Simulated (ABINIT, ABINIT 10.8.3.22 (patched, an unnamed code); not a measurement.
**RbCl (Pm-3m): G0W0 on several meshes in ABINIT**

Aim: the GW shift of RbCl (Pm-3m) against the k mesh.

Method: LDA and many-body steps on it, plane waves, in ABINIT 10.8.3.22 (patched build).

This is a report of a sequence of runs, with most program output left out.

### Step 1. Starting point

It takes space group Pm-3m (No. 221, cubic). The conventional cell has a = 3.936 Å, b = 3.936 Å, c = 3.936 Å, α = 90.00°, β = 90.00°, γ = 90.00°. Nearest to Rb lie 8 Cl at 3.41 Å. Cl has 8 Rb at 3.41 Å nearest. Farther neighbours and most contacts between anions are not listed.

The cell and positions are those that the Materials Project relaxed with its own functionals (PBE, PBE+U or r2SCAN), kept fixed. This is not the form that RbCl usually takes at ambient conditions.

### Step 2. Empty states on the mesh, 2×2×2 mesh, 117 bands

This step: ABINIT 10.8.3.22 (patched build); DFT, LDA, plane waves, norm-conserving pseudopotentials.

The sums over transitions need many empty states on a uniform mesh; this step solves for them.

run.abi reads:

```
acell 3*1.0 Angstrom
rprim 
  3.935970510000 0.000000000000 0.000000000000
  0.000000000000 3.935970510000 0.000000000000
  0.000000000000 0.000000000000 3.935970510000
ntypat 2
znucl 37 17
natom 2
typat 1 2
xred 
  0.000000000000 0.000000000000 0.000000000000
  0.500000000000 0.500000000000 0.500000000000
pp_dirpath "pseudos"
pseudos "Rb.upf, Cl.upf"
ecut 24
ngkpt 2 2 2
nshiftk 1
shiftk 0 0 0
kptopt 1
chksymbreak 0
iscf -2
irdden 1
istwfk *1
nband 117
nbdbuf 10
tolwfr 1e-09
nstep 60
prtvol 0
indata_prefix "in"
outdata_prefix "out"
tmpdata_prefix "tmp"
```

Launch:

```console
$ abinit run.abi > log
```

The job ended after 49 s (1 MPI rank of Arm Neoverse N1, shared host; peak memory 0.07 GiB).

This step gave:

| Property | Result |
| --- | --- |
| gap | 4.523 eV |
| k of the valence top | 0.5, 0.5, 0 |
| k of the conduction bottom | 0, 0, 0 |
| least direct gap | 4.620 eV |
| k points computed | 4 |
| lowest point of the top converged band, above the valence top | 73.7614 eV |

On this mesh the gap is 4.523 eV.

The density comes from a self-consistent run that is not shown.

### Step 3. Screening, 2×2×2 mesh, 48 bands, screening to 114.3 eV

The RPA dielectric matrix is built and inverted for each q.

This step: RPA screening on LDA, plane waves, norm-conserving pseudopotentials.

Edit run.abi of step 2 so:

```diff
@@ -20,10 +20,11 @@
 chksymbreak 0
-iscf -2
-irdden 1
 istwfk *1
-nband 117
-nbdbuf 10
-tolwfr 1e-09
-nstep 60
-prtvol 0
+occopt 1
+irdwfk 1
+optdriver 3
+nband 48
+ecuteps 4.2
+inclvkb 2
+awtr 1
+symchi 1
 indata_prefix "in"
```

Launch:

```console
$ abinit run.abi > log
```

It took 6.9 s on 1 MPI rank; peak memory 0.11 GiB.

This step gave:

```
ε∞ with local fields, on this mesh, along the program's q direction : 3.091
the same without local fields                                       : 3.581
plasma frequency                                                    : 19.02 eV
plane waves in the screening matrix                                 : 171
```

Local fields lower ε∞ by 14 %. On a Γ-centred mesh this coarse the value itself is usually too large, while a short band sum pulls it down.

### Step 4. 2×2×2

The self-energy is evaluated for the states that the input lists, and the levels follow from it, in one-shot runs by the linearised quasiparticle equation.

This step: G0W0 on LDA, plane waves, norm-conserving pseudopotentials.

Edit run.abi of step 3 so:

```diff
@@ -23,8 +23,17 @@
 irdwfk 1
-optdriver 3
+optdriver 4
 nband 48
+gwcalctyp 0
+ecutsigx 24
+symsigma 1
+nkptgw 2
+kptgw 
+  0.5000000000 0.5000000000 0.0000000000
+  0.0000000000 0.0000000000 0.0000000000
+bdgw 
+  6 10
+  6 11
 ecuteps 4.2
-inclvkb 2
-awtr 1
-symchi 1
+irdscr 1
+ppmodel 1
 indata_prefix "in"
```

Launch:

```console
$ abinit run.abi > log
```

The job ended after 9.7 s (1 MPI rank; peak memory 0.12 GiB).

Numbers from this step:

```yaml
g0w0_gap_on_the_points_computed: 7.275 eV
starting_gap_on_the_mesh: 4.523 eV
k_of_the_valence_top: 0.5, 0.5, 0
k_of_the_conduction_bottom: 0, 0, 0
z_at_the_valence_top: 0.801
z_at_the_conduction_bottom: 0.856
least_direct_g0w0_gap_on_the_computed_points: 7.369 eV
```

The gap on the mesh goes from 4.52 eV to 7.27 eV, a correction of +2.75 eV.

### Step 5. Empty states on the mesh, 4×4×4 mesh, 52 bands

This step: DFT, LDA, plane waves, norm-conserving pseudopotentials.

Edit run.abi of step 4 so:

```diff
@@ -15,3 +15,3 @@
 ecut 24
-ngkpt 2 2 2
+ngkpt 4 4 4
 nshiftk 1
@@ -20,20 +20,10 @@
 chksymbreak 0
+iscf -2
+irdden 1
 istwfk *1
-occopt 1
-irdwfk 1
-optdriver 4
-nband 48
-gwcalctyp 0
-ecutsigx 24
-symsigma 1
-nkptgw 2
-kptgw 
-  0.5000000000 0.5000000000 0.0000000000
-  0.0000000000 0.0000000000 0.0000000000
-bdgw 
-  6 10
-  6 11
-ecuteps 4.2
-irdscr 1
-ppmodel 1
+nband 52
+nbdbuf 4
+tolwfr 1e-09
+nstep 60
+prtvol 0
 indata_prefix "in"
```

Launch:

```console
$ abinit run.abi > log
```

Wall time 44 s (1 MPI rank); peak memory 0.07 GiB.

Numbers from this step:

* gap: 4.523 eV
* k of the valence top: 0.5, 0.5, 0
* k of the conduction bottom: 0, 0, 0
* least direct gap: 4.620 eV
* k points computed: 10
* lowest point of the top converged band, above the valence top: 38.05 eV

On this mesh the gap is 4.523 eV.

### Step 6. Screening, 4×4×4 mesh, 48 bands, screening to 114.3 eV

This step: RPA screening on LDA, plane waves, norm-conserving pseudopotentials.

Edit run.abi of step 5 so:

```diff
@@ -20,10 +20,11 @@
 chksymbreak 0
-iscf -2
-irdden 1
 istwfk *1
-nband 52
-nbdbuf 4
-tolwfr 1e-09
-nstep 60
-prtvol 0
+occopt 1
+irdwfk 1
+optdriver 3
+nband 48
+ecuteps 4.2
+inclvkb 2
+awtr 1
+symchi 1
 indata_prefix "in"
```

Launch:

```console
$ abinit run.abi > log
```

The job ended after 41 s (1 MPI rank; peak memory 0.18 GiB).

This step gave:

- ε∞ with local fields, on this mesh, along the program's q direction: 2.613
- the same without local fields: 3.065
- plasma frequency: 19.02 eV
- plane waves in the screening matrix: 171

### Step 7. 4×4×4

This step: G0W0 on LDA, plane waves, norm-conserving pseudopotentials.

Edit run.abi of step 6 so:

```diff
@@ -23,8 +23,17 @@
 irdwfk 1
-optdriver 3
+optdriver 4
 nband 48
+gwcalctyp 0
+ecutsigx 24
+symsigma 1
+nkptgw 2
+kptgw 
+  0.5000000000 0.5000000000 0.0000000000
+  0.0000000000 0.0000000000 0.0000000000
+bdgw 
+  6 10
+  6 11
 ecuteps 4.2
-inclvkb 2
-awtr 1
-symchi 1
+irdscr 1
+ppmodel 1
 indata_prefix "in"
```

Launch:

```console
$ abinit run.abi > log
```

The job ended after 22 s (1 MPI rank; peak memory 0.2 GiB).

This step gave:

| Item | Value |
| --- | --- |
| G0W0 gap on the points computed | 7.433 eV |
| starting gap on the mesh | 4.523 eV |
| k of the valence top | 0.5, 0.5, 0 |
| k of the conduction bottom | 0, 0, 0 |
| Z at the valence top | 0.801 |
| Z at the conduction bottom | 0.863 |
| least direct G0W0 gap on the computed points | 7.535 eV |

Against G0W0 in ABINIT (2×2×2 mesh, 48 bands, screening to 114.3 eV, Godby-Needs plasmon pole), the gap moves by +0.158 eV.

### Step 8. The runs together

Times are wall times on 1 MPI rank of Arm Neoverse N1, shared host, good to a factor of about two. A run's time includes the screening step that it read.

| run | mesh | bands | screening cutoff (eV) | DFT gap (eV) | gap on the mesh (eV) | direct (eV) | ε∞ used | time |
| --- | --- | --- | --- | --- | --- | --- | --- | --- |
| 2×2×2 | 2×2×2 | 48 | 114.3 | 4.523 | 7.275 | 7.369 | 3.09 | 17 s |
| 4×4×4 | 4×4×4 | 48 | 114.3 | 4.523 | 7.433 | 7.535 | 2.61 | 63 s |

### Step 9. Results

| Quantity | Value |
| --- | --- |
| 2×2×2 | 7.275 eV |
| 4×4×4 | 7.433 eV |
| known limits | not at the basis limit; no spin-orbit coupling; coarse k mesh |

**Reading.** 4×4×4: +0.158 eV against 2×2×2. Bands and cutoff are finite, so the gap is not at the basis limit. The miss can reach some tenths of an eV and take either sign; the mesh is an error of its own. In the G0W0 runs levels were corrected at 2 k points alone, so a gap called «on the mesh» is the least over those, and an edge elsewhere would be missed. The 2×2×2 mesh is coarse for this cell, which bears on the long-range parts of exchange and screening. The many-body steps are scalar-relativistic: spin-orbit coupling is not in them.

[Paths, hosts, dates, memory and timing lines, banners, echoed tables and standing remarks are left out of the program output.]

[Logs are printed without paths, hosts, clocks, repeated set-up lines and the standing remarks that a program may print on its own settings, such as how far it seeks lower states.]

[Runs of the session that timed out or met a known fault of the program may be left out.]

[Hosts, paths, dates, database ids (printed as entryN), source tags and the programs' standing remarks are cut or masked in the printed files.]

[G0W0 gaps are taken among the corrected bands and points alone; a level outside them can change the order at an edge.]

[Where the unnamed code stands beside ABINIT at settings called matched, ABINIT's density can come from a denser mesh and the files from another edition; pairs whose starting gaps differed by over 0.03 eV were left out, so agreement reads better than it is.]
